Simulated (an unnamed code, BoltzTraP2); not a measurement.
# Carriers in VCl2O, part 2 of 5

How do electrons and holes move in VCl2O? Find the band edges, their curvature and the transport coefficients against doping.

unnamed code; DFT PBEsol+U, scalar-relativistic, plane waves, PAW.

So far, gap on the ground-state mesh (eV): step 2 (a first look on a coarse mesh) 0.890.

**3. Relaxation**

Gaps and masses hang on the geometry, which is therefore relaxed at this level first.

input.yaml

```yaml
crystal:
  lattice:
    - [-1.758944, 1.82108, 6.544549]
    - [1.758944, -1.82108, 6.544549]
    - [1.758944, 1.82108, -6.544549]
  atoms:
    - { symbol: V, position: [0.5, 0.0, 0.5], spin: 0.96 }
    - { symbol: Cl, position: [0.627182, 0.627182, 0.0] }
    - { symbol: Cl, position: [0.372818, 0.372818, 0.0] }
    - { symbol: O, position: [0.0, 0.0, 0.0], spin: -0.16 }
kpoints:
  mp_grid: { grid: [10, 10, 10] }
hamiltonian:
  xc: pbesol
  hubbard: { sites: [{ species: V, l: d, u_eff: 3.25 }] }
scf:
  occupations: { method: gaussian, width: 0.02 }
output:
  forces: true
  stress: true
  eigenvalues: true
  populations: true
  write_density: true
  write_potential: true
  elf: true
  volumetric_format: npy
magnetization:
  spin_polarized: true
relax:
  adjacent_minimum: "off"
  f_tol: 0.005
  max_steps: 80
  cell: { stress_tol: 0.05 }
```

Run with:

```console
dft run input.yaml --threads 2 --pin off --max-ram 5120MiB --backend cpu --events-out ev --progress --plain --runs-dir out
```

Numbers of over 12 decimals in the logs are rounded to 6 here.

The log of the run:

```text
[...]
Crystal: 4 atoms, lattice volume = 83.853 Å³
Basis set: ecut = 420 eV, 1639 PW (Γ), FFT grids on a1−a2, a2, a2+a3, exchange–correlation on 72×96×48 points (8 copies of the dense FFT grid, shifted against one another)
Bands: 22, of which v1, the nominal top of the filled ones, is band 17 counted from 1 (16 counted from 0)
Symmetry: 8 space group operations
[...]
k-points: 171 of 1000
[...]
Starting moments: Σ|m| = 1.12 μB on 2 of 4 sites
[...]
SCF iter   1: F=—  HF=-5568.741858 eV  |F-HF|=—  |Δ(HF+E_count)|=         —  Δρ=4.87e-2 (↑4.87e-2 ↓1.86e-2)  dr2=6.49e0  dr2_m=3.70e-1  M=1.000 μB ∫|m|=1.823 μB  β_m=1.00  ethr=3.10e-3  ⟨swp⟩=6.4  Hψ=34885  notcnv=0
[...]
SCF iter  28: F=-5568.786227 eV  HF=-5568.786227 eV  |F-HF|=6.60e-10  |Δ(HF+E_count)|=   9.91e-8  Δρ=1.64e-6 (↑1.64e-6 ↓8.16e-7)  dr2=3.29e-9  dr2_m=8.69e-10  M=1.000 μB ∫|m|=1.529 μB  ethr=7.69e-11  ⟨swp⟩=10.1  Hψ=49154  notcnv=0
SCF 1 converged in 28 iterations: F = -5568.786227 eV  dr2 = 3.29e-9
[...]
relax step   1: F+E_penalty+E_count = -5568.78622748 eV  Δ(F+E_penalty+E_count) = +0.000e0 eV  max|allowed force component| = 3.652e-1 eV/Å  Δτ_max = 0.0000 Å  P = -3.893 GPa  Ω = 83.853 Å³  (28 SCF iters, dr2 threshold 1.00e-7 eV, accepted)
Crystal: 4 atoms, lattice volume = 81.762 Å³
Basis set: ecut = 420 eV, 1619 PW (Γ), FFT grids on a1−a2, a2, a2+a3, exchange–correlation on 72×96×48 points (8 copies of the dense FFT grid, shifted against one another)
[...]
Starting moments: Σ|m| = 1.12 μB on 2 of 4 sites; this step starts from the density that it was given
[...]
iter 1 solved again at ethr=6.01e-5 eV; its pass at ethr=3.10e-3 eV (dr2=1.98e-2 eV) is discarded
SCF iter   1: F=—  HF=-5568.837466 eV  |F-HF|=—  |Δ(HF+E_count)|=         —  Δρ=2.07e-3 (↑2.07e-3 ↓1.84e-3)  dr2=2.10e-2  dr2_m=2.24e-4  M=1.000 μB ∫|m|=1.505 μB  β_m=0.30  ethr=6.01e-5  ⟨swp⟩=2.0  Hψ=40748  notcnv=0
[...]
spin=Collinear: Resta preconditioning applied to the charge; magnetization (m = ρ↑ − ρ↓) channel mixes plain (no charge-response kernel on spin).
SCF iter   2: F=—  HF=-5568.834408 eV  |F-HF|=—  |Δ(HF+E_count)|=   3.06e-3  Δρ=1.07e-3 (↑1.07e-3 ↓8.72e-4)  dr2=4.39e-3  dr2_m=2.10e-4  M=1.000 μB ∫|m|=1.498 μB  β_m=0.41  ethr=6.01e-5  ⟨swp⟩=2.0  Hψ=9424  notcnv=0
[...]
SCF iter  10: F=-5568.833822 eV  HF=-5568.833822 eV  |F-HF|=5.28e-10  |Δ(HF+E_count)|=   6.05e-9  Δρ=4.71e-7 (↑4.71e-7 ↓2.28e-7)  dr2=4.41e-10  dr2_m=2.90e-11  M=1.000 μB ∫|m|=1.466 μB  ethr=9.78e-11  ⟨swp⟩=5.8  Hψ=40199  notcnv=0
SCF 2 converged in 10 iterations: F = -5568.833822 eV  dr2 = 4.41e-10
relax step   2: F+E_penalty+E_count = -5568.83382204 eV  Δ(F+E_penalty+E_count) = -4.759e-2 eV  max|allowed force component| = 2.335e-2 eV/Å  Δτ_max = 0.0195 Å  P = -0.996 GPa  Ω = 81.762 Å³  energy of the carried Pulay correction = +2.156e-3 eV  (10 SCF iters, dr2 threshold 4.00e-7 eV, accepted)
Crystal: 4 atoms, lattice volume = 80.551 Å³
Basis set: ecut = 420 eV, 1581 PW (Γ), FFT grids on a1−a2, a2, a2+a3, exchange–correlation on 72×96×48 points (8 copies of the dense FFT grid, shifted against one another)
[...]
SCF iter   8: F=-5568.839057 eV  HF=-5568.839057 eV  |F-HF|=4.52e-9  |Δ(HF+E_count)|=   4.36e-8  Δρ=1.99e-6 (↑1.99e-6 ↓1.52e-6)  dr2=4.01e-9  dr2_m=1.54e-9  M=1.000 μB ∫|m|=1.445 μB  ethr=7.11e-11  ⟨swp⟩=5.5  Hψ=41511  notcnv=0
SCF 3 converged in 8 iterations: F = -5568.839057 eV  dr2 = 4.01e-9
relax step   3: F+E_penalty+E_count = -5568.83905740 eV  Δ(F+E_penalty+E_count) = -5.235e-3 eV  max|allowed force component| = 1.971e-3 eV/Å  Δτ_max = 0.0097 Å  P = +0.090 GPa  Ω = 80.551 Å³  energy of the carried Pulay correction = +3.430e-3 eV  (8 SCF iters, dr2 threshold 4.00e-7 eV, accepted)
[...]
relax step   4: F+E_penalty+E_count = -5568.83908448 eV  Δ(F+E_penalty+E_count) = -2.708e-5 eV  max|allowed force component| = 3.819e-3 eV/Å  Δτ_max = 0.0012 Å  P = +0.002 GPa  Ω = 80.659 Å³  energy of the carried Pulay correction = +3.315e-3 eV  (6 SCF iters, dr2 threshold 8.26e-8 eV, accepted)
[...]
relax step   5: F+E_penalty+E_count = -5568.83651331 eV  Δ(F+E_penalty+E_count) = +2.571e-3 eV  max|allowed force component| = 3.907e-3 eV/Å  Δτ_max = 0.0000 Å  P = -0.061 GPa  Ω = 80.659 Å³  stress off target by 7.25e-2 GPa  SCF on the basis re-selected at this cell (its energy is not comparable with the rows above)  (7 SCF iters)
[...]
relax step   6: F+E_penalty+E_count = -5568.83688955 eV  Δ(F+E_penalty+E_count) = -3.762e-4 eV  max|allowed force component| = 1.804e-3 eV/Å  Δτ_max = 0.0047 Å  P = -0.035 GPa  Ω = 80.423 Å³  energy of the carried Pulay correction = +2.566e-4 eV  (7 SCF iters, dr2 threshold 1.31e-8 eV, accepted)
[...]
relax step   7: F+E_penalty+E_count = -5568.83853280 eV  Δ(F+E_penalty+E_count) = -1.643e-3 eV  max|allowed force component| = 6.846e-4 eV/Å  Δτ_max = 0.0257 Å  P = +0.034 GPa  Ω = 79.168 Å³  energy of the carried Pulay correction = +1.585e-3 eV  (8 SCF iters, dr2 threshold 1.12e-8 eV, accepted)
[...]
relax step   8: F+E_penalty+E_count = -5568.83855803 eV  Δ(F+E_penalty+E_count) = -2.523e-5 eV  max|allowed force component| = 5.922e-4 eV/Å  Δτ_max = 0.0008 Å  P = +0.003 GPa  Ω = 79.150 Å³  energy of the carried Pulay correction = +1.606e-3 eV  (5 SCF iters, dr2 threshold 1.57e-8 eV, accepted)
[...]
SCF iter   7: F=-5568.837156 eV  HF=-5568.837156 eV  |F-HF|=3.64e-12  |Δ(HF+E_count)|=  1.55e-10  Δρ=1.29e-7 (↑5.35e-8 ↓1.29e-7)  dr2=7.18e-12  dr2_m=5.46e-12  M=1.000 μB ∫|m|=1.446 μB  ethr=1.00e-12  ⟨swp⟩=5.9  Hψ=31255  notcnv=0
SCF 9 converged in 7 iterations: F = -5568.837156 eV  dr2 = 7.18e-12
relax step   9: F+E_penalty+E_count = -5568.83715639 eV  Δ(F+E_penalty+E_count) = +1.402e-3 eV  max|allowed force component| = 5.385e-4 eV/Å  Δτ_max = 0.0000 Å  P = -0.013 GPa  Ω = 79.150 Å³  stress off target by 4.56e-2 GPa  SCF on the basis re-selected at this cell (its energy is not comparable with the rows above)  (7 SCF iters)
[...]
SCF converged after 7 iterations
Magnetization: 1.0000 μB (17.0000 up, 16.0000 down)
Absolute magnetization: 1.4458 μB (∫|ρ↑−ρ↓|, with the PAW one-centre terms)
[...]
Per-site moments (μB) at R_I (Å): [(0.830771, 0.737809), (-0.029142, 0.985256), (-0.029142, 0.985256), (-0.123142, 0.737809)]
Free energy (F): -5568.837156 eV
[...]
Internal energy: -5568.837156 eV  (E = F + TS)
E sigma→0 (E₀):  -5568.837156 eV
Fermi energy:    3.688813 eV
[...]
--- Forces (eV/Å), atoms counted from 1 ---
  atom   1  V     -0.00000000    -0.00000000     0.00000000
  atom   2  Cl    -0.00000000    -0.00000000    -0.00053850
  atom   3  Cl     0.00000000     0.00000000     0.00053850
  atom   4  O      0.00000000     0.00000000     0.00000000
  max |Σ_I F_I| component: 1.08e-19 eV/Å
--- Stress (GPa, compression-positive) ---
       -0.003845       0.000000       0.000000
        0.000000       0.009781      -0.000000
        0.000000      -0.000000      -0.045619
  P = ⅓ Tr σ = -0.0132 GPa (-0.132 kbar)
--- Band table (eV; the first three rows and the last of 342) ---
  k-point 0 ↑: bands = [... 13 lower, 2.1149, 2.7506, 2.9773, 3.1252, 4.2806, 4.9581, 6.2459, 6.4893, ... 1 higher]
  k-point 1 ↑: bands = [... 13 lower, 2.1996, 2.5625, 2.9354, 3.0204, 4.6800, 5.0101, 6.4110, 6.7061, ... 1 higher]
  k-point 2 ↑: bands = [... 13 lower, 2.0678, 2.3443, 2.9338, 3.0064, 5.3206, 5.3993, 6.3608, 7.6065, ... 1 higher]
  k-point 170 ↓: bands = [... 13 lower, 2.3886, 2.7662, 2.9320, 5.3755, 5.8915, 6.1137, 7.1562, 7.5127, ... 1 higher]
Occupation matrices written to <dir>
--- Relaxed structure (7 steps of the walk, 7 accepted, 2 SCFs on fresh bases) ---
  F+E_penalty+E_count = -5568.83715639 eV   max|allowed force component| = 5.385e-4 eV/Å   (the final SCF, on the basis selected at the relaxed cell)
  cell:  # Å, volume = 79.1504 Å³
    - [-1.734156, 1.788628, 6.379472]
    - [1.734156, -1.788628, 6.379472]
    - [1.734156, 1.788628, -6.379472]
  atoms:
    - { symbol: V, position: [0.500000, 0, 0.500000] }
    - { symbol: Cl, position: [0.628729, 0.628729, 0] }
    - { symbol: Cl, position: [0.371271, 0.371271, 0] }
    - { symbol: O, position: [0, 0, 0] }
--- Löwdin populations: 4 sites ---
  site symbol       q [e]    m [muB]
     0      V     11.7542     1.2240
     1     Cl      7.2676    -0.0387
     2     Cl      7.2676    -0.0387
     3      O      6.5775    -0.1592
  spilling = 0.004034 (of n_electrons = 33.000000)
```

The job ended after 78 s (2 threads of AMD EPYC 9R45, shared host; peak memory 1.1 GiB).

Relaxation path:

| step | energy less that of the first step (eV) | largest force component (eV/Å) | pressure (GPa) | volume (Å³) |
| --- | --- | --- | --- | --- |
| 1 | 0.0000 | 0.3652 | -3.89 | 83.85 |
| 2 | -0.0476 | 0.0233 | -1.00 | 81.76 |
| 3 | -0.0528 | 0.0020 | 0.09 | 80.55 |
| 4 | -0.0529 | 0.0038 | 0.00 | 80.66 |
| 5* | -0.0503 | 0.0039 | -0.06 | 80.66 |
| 6 | -0.0507 | 0.0018 | -0.04 | 80.42 |
| 7 | -0.0523 | 0.0007 | 0.03 | 79.17 |
| 8 | -0.0523 | 0.0006 | 0.00 | 79.15 |
| 9* | -0.0509 | 0.0005 | -0.01 | 79.15 |

Relaxation steps marked * repeat the geometry before them on a plane-wave basis chosen anew for their cell, so energy and pressure can jump there.

The run keeps the 8 symmetry operations that it works with, so distortions that break them were not tested.

| conventional cell, symmetrised | before | after | change |
| --- | --- | --- | --- |
| a (Å) | 3.518 | 3.468 | -1.4 % |
| b (Å) | 3.642 | 3.577 | -1.8 % |
| c (Å) | 13.089 | 12.759 | -2.5 % |
| volume (Å³/atom) | 20.96 | 19.79 | -5.6 % |

The atoms that moved most (Å, as changes of fractional coordinates times the final cell):

| atom | dx | dy | dz | length |
| --- | --- | --- | --- | --- |
| Cl3 | 0.000 | 0.000 | -0.020 | 0.020 |
| Cl2 | 0.000 | 0.000 | 0.020 | 0.020 |

Final coordinates:

```cif
data_structure
_symmetry_space_group_name_H-M 'P 1'
_symmetry_Int_Tables_number 1
_cell_length_a 6.8487
_cell_length_b 6.8487
_cell_length_c 6.8487
_cell_angle_alpha 150.665
_cell_angle_beta 149.722
_cell_angle_gamma 42.663
_cell_volume 79.15
loop_
_atom_site_label
_atom_site_type_symbol
_atom_site_fract_x
_atom_site_fract_y
_atom_site_fract_z
_atom_site_occupancy
V1 V 0.50000 0.00000 0.50000 1
Cl2 Cl 0.62873 0.62873 0.00000 1
Cl3 Cl 0.37127 0.37127 0.00000 1
O4 O 0.00000 0.00000 0.00000 1
```

This step gave:

* free energy: -5568.8372 eV
* magnetization: 1.0000 μB
* absolute magnetization: 1.446 μB
* site moments: 0.8308, -0.02914, -0.02914, -0.1231 μB
* pressure: -0.01323 GPa
* energy per atom: -1392.2093 eV
* volume per atom: 19.79 Å³
* gap by spin: 0.9032, 2.149 eV
* VBM k: 0.4, -0.4, -0.4
* gap on the ground-state mesh: 0.9032 eV
* direct gap on the ground-state mesh: 1.153 eV

Site moment by atom:

| atom | site moment (μB) |
| --- | --- |
| V1 | 0.831 |
| Cl2 | -0.029 |
| Cl3 | -0.029 |
| O4 | -0.123 |

Spin density in the ac plane of the conventional cell at fractional y = 0.000, with atoms of V and Cl and O within 0.2 Å of it.

Ten even steps from '0' (-0.2 e/Å³) to '9' (1.3 e/Å³), each cell a mean:
```
00011111111100
11111111111111
11111111111111
11111111111111
11111111111111
11111111111111
11111111111111
11111111111111
11111111111111
11111111111111
11111135311111
11124689753211
11122468532111
11111123211111
11111111111111
11111111111111
11111111111111
11111111111111
11111111111111
11111111111111
11111111111111
11111111111111
11111111111111
00011111111100
```
Columns run along a (3.5 Å), rows up along c (12.8 Å), edges of the conventional cell, whose origin can differ from the input's. Atoms in or near the plane, at fractional coordinates: V at (0.50, 0.50), Cl at (0.00, 0.63), Cl at (0.00, 0.37), O at (0.00, 0.00).

ELF in the ac plane of the conventional cell at fractional y = 0.000, with atoms of V and Cl and O within 0.2 Å of it. It is the smooth field of the valence electrons, not physical close to the nuclei.

Ten even steps from '_' (0.00) to '@' (0.87), each cell a mean:
```
##%%%%##==..______::++%%%%%%
##**++::..__________..--++##
....______________________..
____________________________
____________________________
::....__________________..::
%%%%##++::________..--++##%%
@@@@@@%%**--____..==##@@@@@@
++##@@@@%%==..__::**%%@@%%**
**%%@@@@##--::..::++%%@@@@##
%%%%##++----++**==----**##%%
::::::::++##%%%%%%##==::::::
====--::==**%%%%##++--::--==
%%%%%%**==::--==----++##%%%%
++##@@@@%%==::..::**%%@@%%**
**%%@@@@%%==..__::**%%@@@@##
@@@@@@%%++::____..--**%%@@@@
****++--..__________::==++**
____________________________
____________________________
____________________________
--::..__________________::::
%%%%**==..__________::++##%%
++##@@%%++..______::**%%%%##
```
Columns run along a (3.5 Å), rows up along c (12.8 Å), edges of the conventional cell, whose origin can differ from the input's. Atoms in or near the plane, at fractional coordinates: V at (0.50, 0.50), Cl at (0.00, 0.63), Cl at (0.00, 0.37), O at (0.00, 0.00).

Valence density in the ac plane of the conventional cell at fractional y = 0.000, with atoms of V and Cl and O within 0.2 Å of it. It is the smooth field of the valence electrons, not physical close to the nuclei.

Values in e/Å³, 24 rows by 14 columns, each cell a mean:
```
 5  3  2  1  0  0  0  0  0  0  0  1  2  4
 1  0  0  0  0  0  0  0  0  0  0  0  0  1
 0  0  0  0  0  0  0  0  0  0  0  0  0  0
 0  0  0  0  0  0  0  0  0  0  0  0  0  0
 0  0  0  0  0  0  0  0  0  0  0  0  0  0
 0  0  0  0  0  0  0  0  0  0  0  0  0  0
 0  0  0  0  0  0  0  0  0  0  0  0  0  0
 1  1  1  0  0  0  0  0  0  0  0  1  1  1
 1  1  2  1  0  0  0  0  0  0  1  1  2  1
 1  2  1  1  0  0  0  0  0  0  1  1  2  1
 1  1  1  0  1  1  2  3  2  1  0  1  1  1
 0  0  0  1  2  6 11 13 10  4  1  0  0  0
 0  0  0  0  1  4  8 10  7  3  1  0  0  0
 1  1  1  1  0  1  1  1  1  0  0  1  1  1
 1  1  2  1  1  0  0  0  0  0  1  1  2  1
 1  1  1  1  0  0  0  0  0  0  1  1  2  1
 1  1  1  0  0  0  0  0  0  0  0  0  1  1
 0  0  0  0  0  0  0  0  0  0  0  0  0  0
 0  0  0  0  0  0  0  0  0  0  0  0  0  0
 0  0  0  0  0  0  0  0  0  0  0  0  0  0
 0  0  0  0  0  0  0  0  0  0  0  0  0  0
 0  0  0  0  0  0  0  0  0  0  0  0  0  0
 1  1  0  0  0  0  0  0  0  0  0  0  1  1
 6  5  2  1  0  0  0  0  0  0  0  1  3  5
```
Columns run along a (3.5 Å), rows up along c (12.8 Å), edges of the conventional cell, whose origin can differ from the input's. Atoms in or near the plane, at fractional coordinates: V at (0.50, 0.50), Cl at (0.00, 0.63), Cl at (0.00, 0.37), O at (0.00, 0.00).

**4. Tighter thresholds**

The runs that follow take small differences, which need a base closer to rest than an ordinary relaxation gives.

input.yaml, the sections that differ from step 3:

```yaml
crystal:
  lattice:
    - [-1.7341558859, 1.788628405, 6.3794716979]
    - [1.7341558859, -1.788628405, 6.3794716979]
    - [1.7341558859, 1.788628405, -6.3794716979]
  atoms:
    - { symbol: V, position: [0.5, 0.0, 0.5], spin: 0.91 }
    - { symbol: Cl, position: [0.6287290737, 0.6287290737, 0.0] }
    - { symbol: Cl, position: [0.3712709263, 0.3712709263, 0.0] }
    - { symbol: O, position: [0.0, 0.0, 0.0], spin: -0.14 }
output:
  forces: true
  stress: true
  eigenvalues: true
  populations: true
relax:
  adjacent_minimum: "off"
  f_tol: 0.001
  max_steps: 60
  cell: { stress_tol: 0.01 }
# kpoints, hamiltonian, scf, magnetization: as in step 3
```

The log of the run:

```text
[...]
Crystal: 4 atoms, lattice volume = 79.150 Å³
Basis set: ecut = 420 eV, 1553 PW (Γ), FFT grids on a1+a3, a2+a3, a3, exchange–correlation on 48×48×96 points (8 copies of the dense FFT grid, shifted against one another)
Bands: 22, of which v1, the nominal top of the filled ones, is band 17 counted from 1 (16 counted from 0)
[...]
- { symbol: Cl, position: [0.629933, 0.629933, 0] }
    - { symbol: Cl, position: [0.370067, 0.370067, 0] }
    - { symbol: O, position: [0, 0, 0] }
--- Löwdin populations: 4 sites ---
  site symbol       q [e]    m [muB]
     0      V     11.7545     1.2241
     1     Cl      7.2674    -0.0388
     2     Cl      7.2674    -0.0388
     3      O      6.5776    -0.1592
  spilling = 0.004034 (of n_electrons = 33.000000)
[key lines of the parts left out:]
SCF converged after 7 iterations
Magnetization: 1.0000 μB (17.0000 up, 16.0000 down)
Free energy (F): -5568.837268 eV
Fermi energy:    3.795253 eV
P = ⅓ Tr σ = -0.0009 GPa (-0.009 kbar)
```

The job ended after 63 s (2 threads; peak memory 1.1 GiB; 2.1 min of CPU time).

Relaxation path:

| step | energy less that of the first step (eV) | largest force component (eV/Å) | pressure (GPa) | volume (Å³) |
| --- | --- | --- | --- | --- |
| 1 | 0.0000 | 0.0006 | -0.01 | 79.15 |
| 2 | -0.0001 | 0.0002 | -0.01 | 79.07 |
| 3 | -0.0006 | 0.0011 | 0.00 | 78.71 |
| 4 | -0.0006 | 0.0000 | 0.00 | 78.71 |
| 5* | -0.0001 | 0.0000 | -0.01 | 78.71 |
| 6 | -0.0003 | 0.0004 | 0.00 | 78.50 |
| 7* | -0.0001 | 0.0004 | -0.01 | 78.50 |
| 8 | -0.0002 | 0.0001 | 0.00 | 78.41 |
| 9* | -0.0001 | 0.0001 | 0.00 | 78.41 |

Relaxation steps marked * repeat the geometry before them on a plane-wave basis chosen anew for their cell, so energy and pressure can jump there.

Forces are held to the 8 operations that the run works with; a distortion that breaks them can't arise in this run.

| conventional cell, symmetrised | before | after | change |
| --- | --- | --- | --- |
| a (Å) | 3.468 | 3.469 | +0.0 % |
| b (Å) | 3.577 | 3.577 | +0.0 % |
| c (Å) | 12.759 | 12.636 | -1.0 % |
| volume (Å³/atom) | 19.79 | 19.60 | -0.9 % |

The atoms that moved most (Å, as changes of fractional coordinates times the final cell):

| atom | dx | dy | dz | length |
| --- | --- | --- | --- | --- |
| Cl2 | 0.000 | 0.000 | 0.015 | 0.015 |
| Cl3 | 0.000 | 0.000 | -0.015 | 0.015 |

Final coordinates:

```cif
data_structure
_symmetry_space_group_name_H-M 'P 1'
_symmetry_Int_Tables_number 1
_cell_length_a 6.7914
_cell_length_b 6.7914
_cell_length_c 6.7914
_cell_angle_alpha 150.404
_cell_angle_beta 149.459
_cell_angle_gamma 43.047
_cell_volume 78.41
loop_
_atom_site_label
_atom_site_type_symbol
_atom_site_fract_x
_atom_site_fract_y
_atom_site_fract_z
_atom_site_occupancy
V1 V 0.50000 0.00000 0.50000 1
Cl2 Cl 0.62993 0.62993 0.00000 1
Cl3 Cl 0.37007 0.37007 0.00000 1
O4 O 0.00000 0.00000 0.00000 1
```

This step gave:

```
free energy                         : -5568.8373 eV
site moments                        : 0.8308, -0.02917, -0.02917, -0.1232 μB
pressure                            : -8.68e-4 GPa
volume per atom                     : 19.60 Å³
gap by spin                         : 0.8931, 2.143 eV
gap on the ground-state mesh        : 0.8931 eV
direct gap on the ground-state mesh : 1.149 eV
```

(Part 2 of 5 ends here.)

[Launcher and loader lines and one remark on files are left out of these logs.]

[Logs are printed without paths, hosts, clocks, repeated set-up lines and the standing remarks that a program may print on its own settings, such as how far it seeks lower states.]

[Hosts, paths, dates, database ids (printed as entryN), source tags and the programs' standing remarks are cut or masked in the printed files.]
